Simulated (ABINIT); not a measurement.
**LiF (P6_3mc): G0W0 with ABINIT, start to end**

How does a plane-wave GW calculation on LiF (P6_3mc) run from the first input to the gap?

Program: ABINIT 10.8.3. Level of theory: LDA and many-body steps on it, plane waves. Results are calculated unless marked as measured.

## (1) The starting structure

It takes space group P6_3mc (No. 186, hexagonal). The conventional cell has a = 3.061 Å, b = 3.061 Å, c = 4.807 Å, α = 90.00°, β = 90.00°, γ = 120.00°. Li has 4 F at 1.85 to 1.86 Å nearest. F has 4 Li at 1.85 to 1.86 Å nearest. Farther neighbours and most contacts between anions are not listed.

As a file:

```cif
data_structure
_symmetry_space_group_name_H-M 'P 1'
_symmetry_Int_Tables_number 1
_cell_length_a 3.0609
_cell_length_b 3.0609
_cell_length_c 4.8073
_cell_angle_alpha 90.000
_cell_angle_beta 90.000
_cell_angle_gamma 120.000
_cell_volume 39.01
loop_
_atom_site_label
_atom_site_type_symbol
_atom_site_fract_x
_atom_site_fract_y
_atom_site_fract_z
_atom_site_occupancy
Li1 Li 0.33333 0.66667 0.38115 1
Li2 Li 0.66667 0.33333 0.88115 1
F3 F 0.33333 0.66667 0.99384 1
F4 F 0.66667 0.33333 0.49384 1
```

The cell and positions are those that the Materials Project relaxed with its own functionals (PBE, PBE+U or r2SCAN), kept fixed. This is not the form that LiF usually takes at ambient conditions.

## (2) Ground state

This step: ABINIT 10.8.3; DFT, LDA, plane waves, norm-conserving pseudopotentials.

The ground-state density comes first.

File run.abi:

```
acell 3*1.0 Angstrom
rprim 
  3.060939817494 -0.000000000024 0.000000000000
  -1.530469908727 2.650851641417 0.000000000000
  0.000000000000 0.000000000000 4.807324570000
ntypat 2
znucl 3 9
natom 4
typat 1 1 2 2
xred 
  0.333333333333 0.666666666667 0.381154260000
  0.666666666667 0.333333333333 0.881154260000
  0.333333333333 0.666666666667 0.993843740000
  0.666666666667 0.333333333333 0.493843740000
pp_dirpath "pseudos"
pseudos "Li.upf, F.upf"
ecut 36
ngkpt 6 6 4
nshiftk 1
shiftk 0 0 0
kptopt 1
chksymbreak 0
nband 16
occopt 1
tolvrs 1e-10
nstep 60
prtwf 0
optforces 0
optstress 0
indata_prefix "in"
outdata_prefix "out"
tmpdata_prefix "tmp"
```

On the command line:

```console
$ OMP_NUM_THREADS=1 mpirun -n 4 abinit run.abi > log
```

Numbers of over 12 decimals in the logs are rounded to 6 here.

The program printed:

```text
.Version 10.8.3 of ABINIT. v10.8.2 released Aug 2026.

 Symmetries : space group P6_3 m c (#186); Bravais hP (primitive hexag.)
================================================================================
 Values of the parameters that define the memory need of the present run
     intxc =       0    ionmov =       0      iscf =       7    lmnmax =       5
     lnmax =       5     mgfft =      50  mpssoang =       3    mqgrid =    3001
     natom =       4  nloc_mem =       1    nspden =       1   nspinor =       1
    nsppol =       1      nsym =      12    n1xccc =    2501    ntypat =       2
    occopt =       1   xclevel =       1
-    mband =          16        mffmem =           1         mkmem =           6
       mpw =        2730          nfft =       51200          nkpt =          21
================================================================================
  Rough estimation (10% accuracy) of disk space for files :
================================================================================

--------------------------------------------------------------------------------
------------- Echo of variables that govern the present computation ------------
--------------------------------------------------------------------------------
 -outvars: echo values of preprocessed input variables --------
            acell      1.8897261259E+00  1.8897261259E+00  1.8897261259E+00 Bohr

      chksymbreak           0
             ecut      3.60000000E+01 Hartree
-          fftalg         312

              ixc       -1012
              kpt      0.00000000E+00  0.00000000E+00  0.00000000E+00
                       1.66666667E-01  0.00000000E+00  0.00000000E+00
                       3.33333333E-01  0.00000000E+00  0.00000000E+00
                       5.00000000E-01  0.00000000E+00  0.00000000E+00
                       1.66666667E-01  1.66666667E-01  0.00000000E+00
                       3.33333333E-01  1.66666667E-01  0.00000000E+00
                       3.33333333E-01  3.33333333E-01  0.00000000E+00
                       0.00000000E+00  0.00000000E+00  2.50000000E-01
                       1.66666667E-01  0.00000000E+00  2.50000000E-01
   [... 10 further rows ...]
                       3.33333333E-01  1.66666667E-01  5.00000000E-01
                       3.33333333E-01  3.33333333E-01  5.00000000E-01
         kptrlatt        6    0    0      0    6    0      0    0    4
          kptrlen      3.47060277E+01
P           mkmem           6
            natom           4
            nband          16
            ngfft          32      32      50
             nkpt          21
            nstep          60
             nsym          12
           ntypat           2
              occ      2.000000  2.000000  2.000000  2.000000  2.000000  2.000000
                       2.000000  2.000000  2.000000  2.000000  0.000000  0.000000
                       0.000000  0.000000  0.000000  0.000000
        optforces           0
        optstress           0
            prtwf           0
            rprim      3.0609398175E+00 -2.4000000000E-11  0.0000000000E+00
[...]
spgroup         186

           tolvrs      1.00000000E-10

             xred      3.3333333333E-01  6.6666666667E-01  3.8115426000E-01
[...]
znucl        3.00000    9.00000

================================================================================

 chkinp: Checking input parameters for consistency.

================================================================================
== DATASET  1 ==================================================================
-   mpi_nproc: 4, omp_nthreads: 1 (-1 if OMP is not activated)

--- !DatasetInfo
iteration_state: {dtset: 1, }
dimensions: {natom: 4, nkpt: 21, mband: 16, nsppol: 1, nspinor: 1, nspden: 1, mpw: 2730, }
cutoff_energies: {ecut:  36.0, pawecutdg:  -1.0, }
electrons: {nelect:   2.00000000E+01, charge:   0.00000000E+00, occopt:   1.00000000E+00, tsmear:   1.00000000E-02, }

 Real(R)+Recip(G) space primitive vectors, cartesian coordinates (Bohr,Bohr^-1):
 R(1)=  5.7843379  0.0000000  0.0000000  G(1)=  0.1728806  0.0998127  0.0000000
 R(2)= -2.8921690  5.0093836  0.0000000  G(2)=  0.0000000  0.1996254  0.0000000
 R(3)=  0.0000000  0.0000000  9.0845268  G(3)=  0.0000000  0.0000000  0.1100773
 Unit cell volume ucvol=  2.6323296E+02 bohr^3
 Angles (23,13,12)=  9.00000000E+01  9.00000000E+01  1.20000000E+02 degrees

 getcut: wavevector=  0.0000  0.0000  0.0000  ngfft=  32  32  50
         ecut(hartree)=     36.000   => boxcut(ratio)=   2.03775

--- Pseudopotential description ------------------------------------------------
- Li Generated using ONCVPSP code by D. R. Hamann
-  3.00000   3.00000  180309                  znucl, zion, pspdat
12 -1012 1 -1 1944                            pspcod,pspxc,lmax,lloc,mmax
     nproj     2     2     0
  pspatm : epsatm=    2.61415252
         --- l  ekb(1:nproj) -->
[...]
pspatm: atomic psp has been read  and splines computed

- F Generated using ONCVPSP code by D. R. Hamann
-  9.00000   7.00000  201202                  znucl, zion, pspdat
12 -1012 2 -1 824                             pspcod,pspxc,lmax,lloc,mmax
     nproj     2     2     1
  pspatm : epsatm=    4.94580260
         --- l  ekb(1:nproj) -->
[...]
2   -2.364936
 pspatm: atomic psp has been read  and splines computed

   3.02398205E+02                                ecore*ucvol(ha*bohr**3)
--------------------------------------------------------------------------------

_setup2: Arith. and geom. avg. npw (full set) are    2714.979    2714.968

================================================================================

--- !BeginCycle
iteration_state: {dtset: 1, }
solver: {iscf: 7, nstep: 60, nline: 4, wfoptalg: 0, }
tolerances: {tolvrs: 1.00E-10, }

     iter   Etot(hartree)      deltaE(h)  residm     vres2
 ETOT  1  -63.533237092190    -6.353E+01 8.383E-02 2.016E+02
 ETOT  2  -63.555154713673    -2.192E-02 7.345E-03 2.059E+02
 ETOT  3  -63.653691612650    -9.854E-02 3.367E-03 2.132E+00
 ETOT  4  -63.654606192579    -9.146E-04 4.671E-04 2.861E-03
 ETOT  5  -63.654606665932    -4.734E-07 3.372E-04 3.615E-04
 ETOT  6  -63.654606750669    -8.474E-08 5.229E-04 3.611E-06
 ETOT  7  -63.654606751186    -5.175E-10 1.309E-04 3.403E-07
 ETOT  8  -63.654606751295    -1.087E-10 5.393E-05 2.546E-09
 ETOT  9  -63.654606751296    -1.748E-12 1.241E-05 7.410E-11

 At SCF step    9       vres2   =  7.41E-11 < tolvrs=  1.00E-10 =>converged.

--- !ResultsGS
iteration_state: {dtset: 1, }
comment   : Summary of ground state results
lattice_vectors:
- [  5.7843379,  -0.0000000,   0.0000000, ]
- [ -2.8921690,   5.0093836,   0.0000000, ]
- [  0.0000000,   0.0000000,   9.0845268, ]
lattice_lengths: [   5.78434,    5.78434,    9.08453, ]
lattice_angles: [ 90.000,  90.000, 120.000, ] # degrees, (23, 13, 12)
lattice_volume:   2.6323296E+02
convergence: {deltae: -1.748E-12, res2:  7.410E-11, residm:  1.241E-05, diffor:  0.000E+00, }
etotal    :  -6.36546068E+01
entropy   :   0.00000000E+00
fermie    :  -1.01102758E-01
cartesian_stress_tensor: null
pressure_GPa: null
xred      :
- [  3.3333E-01,   6.6667E-01,   3.8115E-01, Li]
- [  6.6667E-01,   3.3333E-01,   8.8115E-01, Li]
- [  3.3333E-01,   6.6667E-01,   9.9384E-01,  F]
- [  6.6667E-01,   3.3333E-01,   4.9384E-01,  F]
cartesian_forces: null
force_length_stats: {min: null, max: null, mean: null, }

 Integrated electronic density in atomic spheres:
 ------------------------------------------------
 Atom  Sphere_radius  Integrated_density
[...]
4        2.00000          7.06302034
================================================================================

 ----iterations are completed or convergence reached----

 Mean square residual over all n,k,spin=   12.809E-08; max=  12.410E-06
 reduced coordinates (array xred) for    4 atoms
       0.333333333333      0.666666666667      0.381154260000
       0.666666666667      0.333333333333      0.881154260000
       0.333333333333      0.666666666667      0.993843740000
       0.666666666667      0.333333333333      0.493843740000
 rms dE/dt=  0.0000E+00; max dE/dt=  0.0000E+00; dE/dt below (all hartree)
    1       0.000000000000      0.000000000000      0.000000000000
    2       0.000000000000      0.000000000000      0.000000000000
    3       0.000000000000      0.000000000000      0.000000000000
    4       0.000000000000      0.000000000000      0.000000000000

 cartesian coordinates (angstrom) at end:
    1      1.333e-11     1.767234     1.832332
    2      1.530470     0.883617     4.235995
    3      1.333e-11     1.767234     4.777729
    4      1.530470     0.883617     2.374067
 length scales=  1.889726125908  1.889726125908  1.889726125908 bohr
              =  1.000000000000  1.000000000000  1.000000000000 angstroms
 prteigrs : about to open file out_EIG
 Fermi (or HOMO) energy (hartree) =  -0.10110   Average Vxc (hartree)=  -0.35315
 Eigenvalues (hartree) for nkpt=  21  k points:
 kpt#   1, nband= 16, wtk=  0.00694, kpt=  0.0000  0.0000  0.0000 (reduced coord)
  -1.54113   -1.53923   -0.79874   -0.78975   -0.18464   -0.11891   -0.11891   -0.10671
  -0.10671   -0.10110    0.17925    0.33405    0.45524    0.57215    0.57215    0.61217
 prteigrs : prtvol=0 or 1, do not print more k-points.

--- !EnergyTerms
iteration_state     : {dtset: 1, }
comment             : Components of total free energy in Hartree
kinetic             :  4.27873615363278E+01
hartree             :  1.92892086899820E+01
xc                  : -1.41115524779429E+01
Ewald energy        : -3.70533766713863E+01
psp_core            :  1.14878550845664E+00
local_psp           : -6.12394710923639E+01
non_local_psp       : -1.44755622443699E+01
total_energy        : -6.36546067512965E+01
total_energy_eV     : -1.73213009064556E+03
band_energy         : -1.09640228488403E+01

== END DATASET(S) ==============================================================
================================================================================

 -outvars: echo values of variables after computation  --------
           etotal     -6.3654606751E+01
            nband          16
             nkpt          21
          spgroup         186
 [... the other variables as echoed above ...]

 Calculation completed.
```

The job ended after 7.9 s (4 MPI ranks of Arm Neoverse V1, shared host; peak memory 0.28 GiB).

Numbers from this step:

| Property | Result |
| --- | --- |
| total energy | -1732.1301 eV |
| gap | 7.629 eV |
| k of the valence top | 0, 0, 0 |
| k of the conduction bottom | 0, 0, 0 |
| least direct gap | 7.629 eV |

The gap is direct, at Γ.

(Continued in part 2 of 3.)

[Paths, hosts, dates, memory and timing lines, banners, echoed tables and standing remarks are left out of the program output.]

[Logs are printed without paths, hosts, clocks, repeated set-up lines and the standing remarks that a program may print on its own settings, such as how far it seeks lower states.]

[Runs of the session that timed out or met a known fault of the program may be left out.]

[Hosts, paths, dates, database ids (printed as entryN), source tags and the programs' standing remarks are cut or masked in the printed files.]

[G0W0 gaps are taken among the corrected bands and points alone; a level outside them can change the order at an edge.]

[Where the unnamed code stands beside ABINIT at settings called matched, ABINIT's density can come from a denser mesh and the files from another edition; pairs whose starting gaps differed by over 0.03 eV were left out, so agreement reads better than it is.]
